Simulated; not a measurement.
## The (001) face of hcp Zn (6-atom slab): surface electronic structure

Wanted: the bands by layer, the work function or ionisation potential, and valence spectra of the (001) face of hcp Zn (6-atom slab).

Program: an electronic-structure code. Level of theory: DFT, PBEsol, plane-wave PAW, default files, scalar-relativistic. Results are calculated unless marked as measured.

### 1. The structure

The cell holds 6 atoms: 6 Zn. Cell: a = 2.670 Å, b = 2.670 Å, c = 25.415 Å, α = 90.0°, β = 90.0°, γ = 120.0°. It derives from Zn. How the cell was made: stoichiometric; both faces alike. Regions: L1, 1 atom (1 Zn); L2, 1 atom (1 Zn); L3, 1 atom (1 Zn); mid, 1 atom (1 Zn); rest, 2 atoms (2 Zn). Vacuum lies along c.

Structure file:

```cif
data_structure
_symmetry_space_group_name_H-M 'P 1'
_symmetry_Int_Tables_number 1
_cell_length_a 2.6700
_cell_length_b 2.6700
_cell_length_c 25.4150
_cell_angle_alpha 90.000
_cell_angle_beta 90.000
_cell_angle_gamma 120.000
_cell_volume 156.91
loop_
_atom_site_label
_atom_site_type_symbol
_atom_site_fract_x
_atom_site_fract_y
_atom_site_fract_z
_atom_site_occupancy
Zn1 Zn 0.33333 0.66667 0.74425 1
Zn2 Zn 0.66667 0.33333 0.64655 1
Zn3 Zn 0.33333 0.66667 0.54885 1
Zn4 Zn 0.66667 0.33333 0.45115 1
Zn5 Zn 0.33333 0.66667 0.35345 1
Zn6 Zn 0.66667 0.33333 0.25575 1
```

### 2. Relaxation

Levels and vacuum steps follow bond lengths, so the atoms are relaxed first. 2 atoms are held to stand for the bulk.

input.yaml

```yaml
crystal:
  lattice:
    - [2.67, 0.0, 0.0]
    - [-1.335, 2.3122878281, 0.0]
    - [0.0, 0.0, 25.415]
  atoms:
    - { symbol: Zn, position: [0.333333333, 0.666666667, 0.744245524] }
    - { symbol: Zn, position: [0.666666667, 0.333333333, 0.646547315] }
    - { symbol: Zn, position: [0.333333333, 0.666666667, 0.548849105] }
    - { symbol: Zn, position: [0.666666667, 0.333333333, 0.451150895] }
    - { symbol: Zn, position: [0.333333333, 0.666666667, 0.353452685] }
    - { symbol: Zn, position: [0.666666667, 0.333333333, 0.255754476] }
kpoints:
  mp_grid: { grid: [12, 12, 1] }
scf:
  occupations: { method: fermi_dirac, width: 0.05 }
  n_extra_bands: 8
hamiltonian:
  xc: pbesol
  pseudopotentials: { kind: paw }
output:
  forces: true
  write_potential: true
  volumetric_format: []
relax:
  f_tol: 0.03
  max_steps: 45
  constraints: [{ sites: [2, 3] }]
```

Launch:

```console
$ dft run input.yaml --threads 4 --pin off --max-ram 10240MiB --backend cpu --events-out ev --progress --plain --runs-dir out
```

Numbers of over 12 decimals in the logs are rounded to 6 here.

The program printed:

```text
scf.n_extra_bands = 8 over 36 filled bands (N_el = 72.0): the run solves 44 bands
Engine: dft, aarch64-unknown-linux-gnu
Pseudopotentials: kind: paw
Pseudopotential: Zn, paw, valence charge 12, recommended cutoff 420 eV (normal), Zn.paw
Functional definition: PBEsol
  exchange = pbesol_x
  correlation = pbesol_c
Crystal: 6 atoms, lattice volume = 156.907 Å³
Basis set: ecut = 420 eV, 3115 PW (Γ), exchange–correlation on 36×36×360 points (8 copies of the dense FFT grid, shifted against one another)
Bands: 44, of which v1, the nominal top of the filled ones, is band 36 counted from 1 (35 counted from 0)
Symmetry: 12 space group operations
Space group: P-3m1 (ITA 164), of the structure as read, at distance tolerance 5.4e-5 Å
k-points: 19 of 144
Non-local potential: Zn, projectors of the file, l = 0: 2, l = 1: 2, l = 2: 3, l = 3: 1
PAW form: soft (Blöchl's): semilocal exchange-correlation on the pseudo side does not see the compensation charge
PAW frozen core: Zn, regenerated for the run's functional, and the local potential with it (the file was generated under x = pbe(κ = 0.804, μ = 0.219515), c = pbe(β = 0.066725))
PAW one-centre angular grid: Zn, 590 points (default); XC on 64 Gauss nodes
Initial density: superposition of atomic densities (neutral atoms: chi_scale 0, normalization atom), corrected by the library's trained network
Initial wavefunctions: pseudopotential atomic-orbital guess
Functional: x = pbesol(κ = 0.804, μ = 0.123457), c = pbesol(β = 0.046)
SCF iter   1: F=—  HF=-19684.907146 eV  |F-HF|=—  |Δ(HF+E_count)|=         —  Δρ=3.53e-3  dr2=2.57e-1  ethr=1.77e-3  ⟨swp⟩=12.9  Hψ=4992  notcnv=0  defer=11
preconditioner: auto → LDOS  [metal: Δε(μ)=0.076 eV  Ē_g=10.555 eV  σ=0.050 eV  W_gap=0.36  n_scr=18 (ndim 8)  ℏωp=25.2 eV  f_vac=0.382  D(μ)=1.27/eV (n_scr^D=8)  β→1.0]
SCF iter   2: F=—  HF=-19684.912759 eV  |F-HF|=—  |Δ(HF+E_count)|=   5.61e-3  Δρ=5.12e-3  dr2=6.65e-2  ethr=3.56e-4  ⟨swp⟩=2.9  Hψ=1713  notcnv=0  defer=29
SCF iter   3: F=—  HF=-19684.898193 eV  |F-HF|=—  |Δ(HF+E_count)|=   1.46e-2  Δρ=6.54e-4  dr2=7.09e-3  ethr=9.24e-5  ⟨swp⟩=2.0  Hψ=1575  notcnv=0  defer=29
SCF iter   4: F=—  HF=-19684.897686 eV  |F-HF|=—  |Δ(HF+E_count)|=   5.07e-4  Δρ=1.47e-4  dr2=7.80e-5  ethr=9.85e-6  ⟨swp⟩=2.1  Hψ=1013  notcnv=0  defer=29
iter 5 did not close the SCF: its close was put off for the readings that it lacked (scf_convergence_deferred on its scf_iter line)
SCF iter   5: F=-19684.897710 eV  HF=-19684.897713 eV  |F-HF|=2.50e-6  |Δ(HF+E_count)|=   2.68e-5  Δρ=6.37e-5  dr2=1.00e-5  ethr=1.08e-7  ⟨swp⟩=2.8  Hψ=1994  notcnv=0  defer=29
SCF iter   6: F=-19684.897716 eV  HF=-19684.897718 eV  |F-HF|=1.15e-6  |Δ(HF+E_count)|=   5.12e-6  Δρ=2.98e-5  dr2=1.36e-6  ethr=1.39e-8  ⟨swp⟩=11.2  Hψ=8835  notcnv=0
SCF 1 converged in 6 iterations: F = -19684.897716 eV  dr2 = 1.36e-6
  greatest PAW one-centre occupation: 0.982 electrons in one spin orbital (limit 2), on the Zn atom at site 5 (counted from 0), in its partial waves of l = 2
relax step   1: F+E_penalty+E_count = -19684.89771649 eV  Δ(F+E_penalty+E_count) = +0.000e0 eV  max|allowed force component| = 1.283e-1 eV/Å  Δτ_max = 0.0000 Å  (6 SCF iters, dr2 threshold 2.25e-5 eV, accepted)
Initial density: handed on by an earlier stage of this run
Initial wavefunctions: those handed on with the density
iter 1 solved again at ethr=3.17e-5 eV; its pass at ethr=3.10e-3 eV (dr2=2.28e-2 eV) is discarded
SCF iter   1: F=—  HF=-19684.935518 eV  |F-HF|=—  |Δ(HF+E_count)|=         —  Δρ=4.12e-3  dr2=2.31e-2  ethr=3.17e-5  ⟨swp⟩=2.1  Hψ=4352  notcnv=0  defer=29
preconditioner: auto → LDOS  [metal: Δε(μ)=0.196 eV  Ē_g=10.655 eV  σ=0.050 eV  W_gap=0.50  n_scr=18 (ndim 8)  ℏωp=25.2 eV  f_vac=0.394  D(μ)=1.35/eV (n_scr^D=10)  β→1.0]
SCF iter   2: F=—  HF=-19684.936231 eV  |F-HF|=—  |Δ(HF+E_count)|=   7.13e-4  Δρ=2.96e-3  dr2=1.14e-2  ethr=3.17e-5  ⟨swp⟩=2.0  Hψ=1614  notcnv=0  defer=29
SCF iter   3: F=—  HF=-19684.933762 eV  |F-HF|=—  |Δ(HF+E_count)|=   2.47e-3  Δρ=1.89e-3  dr2=3.11e-3  ethr=1.58e-5  ⟨swp⟩=2.1  Hψ=1611  notcnv=0  defer=29
SCF iter   4: F=—  HF=-19684.932238 eV  |F-HF|=—  |Δ(HF+E_count)|=   1.52e-3  Δρ=2.66e-4  dr2=1.27e-4  ethr=4.32e-6  ⟨swp⟩=2.0  Hψ=1625  notcnv=0  defer=29
SCF iter   5: F=—  HF=-19684.932245 eV  |F-HF|=—  |Δ(HF+E_count)|=   7.32e-6  Δρ=7.24e-5  dr2=5.73e-6  ethr=1.76e-7  ⟨swp⟩=2.0  Hψ=1465  notcnv=0  defer=29
SCF iter   6: F=—  HF=-19684.932247 eV  |F-HF|=—  |Δ(HF+E_count)|=   2.30e-6  Δρ=2.52e-5  dr2=1.06e-6  ethr=1.43e-9  ⟨swp⟩=12.7  Hψ=9554  notcnv=0
SCF iter   7: F=-19684.932247 eV  HF=-19684.932247 eV  |F-HF|=5.68e-8  |Δ(HF+E_count)|=   9.27e-8  Δρ=8.81e-6  dr2=7.78e-8  ethr=1.43e-9  ⟨swp⟩=11.6  Hψ=8040  notcnv=0
SCF 2 converged in 7 iterations: F = -19684.932247 eV  dr2 = 7.78e-8
relax step   2: F+E_penalty+E_count = -19684.93224707 eV  Δ(F+E_penalty+E_count) = -3.453e-2 eV  max|allowed force component| = 5.958e-2 eV/Å  Δτ_max = 0.1662 Å  (7 SCF iters, dr2 threshold 1.03e-6 eV, accepted)
SCF iter   1: F=—  HF=-19684.945730 eV  |F-HF|=—  |Δ(HF+E_count)|=         —  Δρ=5.58e-3  dr2=3.76e-2  ethr=4.93e-4  ⟨swp⟩=8.0  Hψ=3789  notcnv=0  defer=22
preconditioner: auto → LDOS  [metal: Δε(μ)=0.063 eV  Ē_g=10.766 eV  σ=0.050 eV  W_gap=0.31  n_scr=18 (ndim 8)  ℏωp=25.2 eV  f_vac=0.406  D(μ)=1.39/eV (n_scr^D=10)  β→1.0]
SCF iter   2: F=—  HF=-19684.944567 eV  |F-HF|=—  |Δ(HF+E_count)|=   1.16e-3  Δρ=3.99e-3  dr2=3.23e-2  ethr=5.23e-5  ⟨swp⟩=2.3  Hψ=1806  notcnv=0  defer=35
SCF iter   3: F=—  HF=-19684.938917 eV  |F-HF|=—  |Δ(HF+E_count)|=   5.65e-3  Δρ=2.16e-3  dr2=3.99e-3  ethr=4.49e-5  ⟨swp⟩=2.0  Hψ=1592  notcnv=0  defer=35
SCF iter   4: F=—  HF=-19684.937027 eV  |F-HF|=—  |Δ(HF+E_count)|=   1.89e-3  Δρ=4.32e-4  dr2=2.33e-4  ethr=5.54e-6  ⟨swp⟩=2.8  Hψ=1724  notcnv=0  defer=35
SCF iter   5: F=—  HF=-19684.936979 eV  |F-HF|=—  |Δ(HF+E_count)|=   4.75e-5  Δρ=1.08e-4  dr2=1.17e-5  ethr=3.24e-7  ⟨swp⟩=2.9  Hψ=1807  notcnv=0  defer=35
SCF iter   6: F=—  HF=-19684.937017 eV  |F-HF|=—  |Δ(HF+E_count)|=   3.81e-5  Δρ=4.15e-5  dr2=3.08e-6  ethr=1.63e-8  ⟨swp⟩=2.0  Hψ=1513  notcnv=0  defer=35
SCF iter   7: F=—  HF=-19684.937017 eV  |F-HF|=—  |Δ(HF+E_count)|=   2.26e-7  Δρ=1.37e-5  dr2=1.78e-7  ethr=4.28e-9  ⟨swp⟩=2.0  Hψ=1474  notcnv=0  defer=35
SCF iter   8: F=-19684.937017 eV  HF=-19684.937017 eV  |F-HF|=5.99e-9  |Δ(HF+E_count)|=   1.65e-8  Δρ=4.63e-6  dr2=1.83e-8  ethr=1.39e-10  ⟨swp⟩=11.5  Hψ=7945  notcnv=0
SCF 3 converged in 8 iterations: F = -19684.937017 eV  dr2 = 1.83e-8
relax step   3: F+E_penalty+E_count = -19684.93701685 eV  Δ(F+E_penalty+E_count) = -4.770e-3 eV  max|allowed force component| = 9.996e-2 eV/Å  Δτ_max = 0.1786 Å  (8 SCF iters, accepted)
[...]
relax step   4: F+E_penalty+E_count = -19684.94112680 eV  Δ(F+E_penalty+E_count) = -4.110e-3 eV  max|allowed force component| = 1.872e-2 eV/Å  Δτ_max = 0.0514 Å  (6 SCF iters, dr2 threshold 2.16e-6 eV, accepted)
[...]
relax step   5: F+E_penalty+E_count = -19684.94112882 eV  Δ(F+E_penalty+E_count) = -2.025e-6 eV  max|allowed force component| = 1.875e-2 eV/Å  Δτ_max = 0.0000 Å  (3 SCF iters, accepted)
SCF iter   1: F=—  HF=-19684.941989 eV  |F-HF|=—  |Δ(HF+E_count)|=         —  Δρ=9.76e-4  dr2=1.16e-3  ethr=2.26e-5  ⟨swp⟩=5.3  Hψ=2740  notcnv=0  defer=35
preconditioner: auto → LDOS  [metal: Δε(μ)=0.070 eV  Ē_g=10.748 eV  σ=0.050 eV  W_gap=0.33  n_scr=18 (ndim 8)  ℏωp=25.2 eV  f_vac=0.403  D(μ)=1.36/eV (n_scr^D=10)  β→1.0]
SCF iter   2: F=—  HF=-19684.941873 eV  |F-HF|=—  |Δ(HF+E_count)|=   1.16e-4  Δρ=5.75e-4  dr2=9.28e-4  ethr=1.62e-6  ⟨swp⟩=2.1  Hψ=1729  notcnv=0  defer=33
SCF iter   3: F=—  HF=-19684.941746 eV  |F-HF|=—  |Δ(HF+E_count)|=   1.28e-4  Δρ=3.33e-4  dr2=9.88e-5  ethr=1.29e-6  ⟨swp⟩=2.0  Hψ=1479  notcnv=0  defer=33
SCF iter   4: F=—  HF=-19684.941727 eV  |F-HF|=—  |Δ(HF+E_count)|=   1.91e-5  Δρ=1.06e-4  dr2=1.20e-5  ethr=1.37e-7  ⟨swp⟩=3.1  Hψ=1870  notcnv=0  defer=33
SCF iter   5: F=—  HF=-19684.941723 eV  |F-HF|=—  |Δ(HF+E_count)|=   3.66e-6  Δρ=2.69e-5  dr2=7.02e-7  ethr=1.66e-8  ⟨swp⟩=2.2  Hψ=1506  notcnv=0  defer=33
SCF iter   6: F=—  HF=-19684.941723 eV  |F-HF|=—  |Δ(HF+E_count)|=   8.13e-8  Δρ=6.55e-6  dr2=1.02e-7  ethr=9.74e-10  ⟨swp⟩=2.0  Hψ=1483  notcnv=0  defer=33
SCF iter   7: F=-19684.941723 eV  HF=-19684.941723 eV  |F-HF|=9.35e-10  |Δ(HF+E_count)|=   1.53e-8  Δρ=1.51e-6  dr2=2.14e-9  ethr=1.39e-10  ⟨swp⟩=10.9  Hψ=7326  notcnv=0
SCF 6 converged in 7 iterations: F = -19684.941723 eV  dr2 = 2.14e-9
relax step   6: F+E_penalty+E_count = -19684.94172330 eV  Δ(F+E_penalty+E_count) = -5.945e-4 eV  max|allowed force component| = 5.174e-3 eV/Å  Δτ_max = 0.0358 Å  (7 SCF iters, accepted)
NSCF: frozen V_eff on 19 k-points
the band table was solved once a step of the walk had ended and its energy, with any forces and stress, was formed, with the checks that follow a solve (4081 applications of the Hamiltonian). They found nothing against the state; the energy, forces and stress were not computed again (output.eigenvalues in the input reference)
WARN: The output density's exchange-correlation potential varies sharply where the density is thin. Do not read a vacuum level from v_tot or v_xc, or from such a field of the output density. On a cell that repeats whose density bears no net charge and no dipole along the vacuum's axis use v_es (v_loc + v_h of the components); under efield.dipole_correction with no amplitude use v_es + v_field, which holds any externa [...]
SCF converged after 7 iterations
Free energy (F): -19684.941723 eV
Harris-Foulkes:  -19684.941723 eV  (|F-HF|=9.35e-10)
Internal energy: -19684.930663 eV  (E = F + TS)
E sigma→0 (E₀):  -19684.936193 eV
Entropy (-TS):   -0.011060 eV (-1.843 meV/atom)
Fermi energy:    4.641201 eV
--- Per-component energies (eV) ---
  E_band       = -173.949415
  E_kinetic    = 786.601142
  E_local      = -72792.005509  (includes V_loc(G=0)·N_el)
  E_nonlocal   = 3670.331047
  E_hartree    = 35412.480587
  E_xc         = -817.063644
  E_vxc        = -318.623202  (∫ρ·V_xc dr)
  E_paw        = -10726.470471  (= ΣΔE_a)
  E_vpaw       = -2345.213566  (= ΣTr[D̂ρ^β])
  E_aug_tail   = -0.002141  (compensation charges beyond the density's cutoff)
  E_ewald      = 24776.414196
  E_core_change = 4.784130  (= ΣΔE_core)
  E_smearing   = -0.011060  (= −TS)
  E_closure    = -0.000000  (closes the sum)
  Σ components = -19684.941723   (vs F -19684.941723, Δ=0.00e0)
--- Forces (eV/Å), atoms counted from 1 ---
  atom   1  Zn     0.00000000    -0.00000000     0.00306266
  atom   2  Zn    -0.00000000     0.00000000    -0.00517387
  atom   3  Zn     0.00000000    -0.00000000    -0.24420926
  atom   4  Zn     0.00000000     0.00000000     0.24420926
  atom   5  Zn     0.00000000    -0.00000000     0.00517387
  atom   6  Zn     0.00000000     0.00000000    -0.00306266
  max |Σ_I F_I| component: 3.70e-17 eV/Å
--- Band table (eV; the first three rows and the last of 19) ---
  k-point 0: bands = [... 32 lower, -2.4066, -2.4066, -1.2695, 0.5557, 1.8822, 4.3534, 6.6662, 8.1933, ... 4 higher]
  k-point 1: bands = [... 32 lower, -2.4115, -2.2614, -1.0430, 0.7229, 2.1574, 4.5521, 6.8506, 8.3828, ... 4 higher]
  k-point 2: bands = [... 32 lower, -2.4047, -1.8221, -0.4704, 1.2137, 2.9334, 5.1501, 7.4043, 8.9493, ... 4 higher]
  k-point 18: bands = [... 32 lower, 4.5946, 4.7418, 4.7418, 5.0711, 5.6122, 5.6122, 6.0586, 6.9773, ... 4 higher]
--- Relaxed structure (6 steps of the walk, 6 accepted, 0 SCFs on fresh bases) ---
  F+E_penalty+E_count = -19684.94172330 eV   max|allowed force component| = 5.174e-3 eV/Å
  atoms:
    - { symbol: Zn, position: [0.333333, 0.666667, 0.733440] }
    - { symbol: Zn, position: [0.666667, 0.333333, 0.640124] }
    - { symbol: Zn, position: [0.333333, 0.666667, 0.548849105] }
    - { symbol: Zn, position: [0.666667, 0.333333, 0.451151] }
    - { symbol: Zn, position: [0.333333, 0.666667, 0.359876] }
    - { symbol: Zn, position: [0.666667, 0.333333, 0.266560] }
```

Elapsed: 15 s, on 4 threads of Arm Neoverse V1, shared host; peak memory 0.54 GiB.

The steps of the relaxation:

| step | energy less that of the first step (eV) | largest force component (eV/Å) |
| --- | --- | --- |
| 1 | 0.0000 | 0.1283 |
| 2 | -0.0345 | 0.0596 |
| 3 | -0.0393 | 0.1000 |
| 4 | -0.0434 | 0.0187 |
| 5 | -0.0434 | 0.0187 |
| 6 | -0.0440 | 0.0052 |

The run keeps the 12 symmetry operations that it works with, so distortions that break them were not tested.

The atoms that moved most (Å):

| atom | dx | dy | dz | length |
| --- | --- | --- | --- | --- |
| Zn6 | 0.000 | 0.000 | 0.275 | 0.275 |
| Zn1 | 0.000 | 0.000 | -0.275 | 0.275 |
| Zn5 | 0.000 | 0.000 | 0.163 | 0.163 |
| Zn2 | 0.000 | 0.000 | -0.163 | 0.163 |

This step gave:

* free energy: -19684.9417 eV
* energy at zero smearing: -19684.9362 eV
* smearing term TS: 0.01106 eV
* Fermi energy: 4.641 eV
* symmetry operations: 12
* work function, upper face: 4.163 eV
* work function, lower face: 4.163 eV

The relaxation ends 7.3 meV an atom lower, with a largest force component of 0.0052 eV/Å on the free atoms.

[end of part 1 of 3]

[Logs are printed without paths, hosts, clocks, repeated set-up lines and the standing remarks that a program may print on its own settings, such as how far it seeks lower states.]

[Hosts, paths, dates, database ids (printed as entryN), source tags and the programs' standing remarks are cut or masked in the printed files.]

[Maps of the electrostatic potential energy from the program leave out the sawtooth potential of an applied field or a dipole correction, so their vacuum need not be flat; work functions include it.]
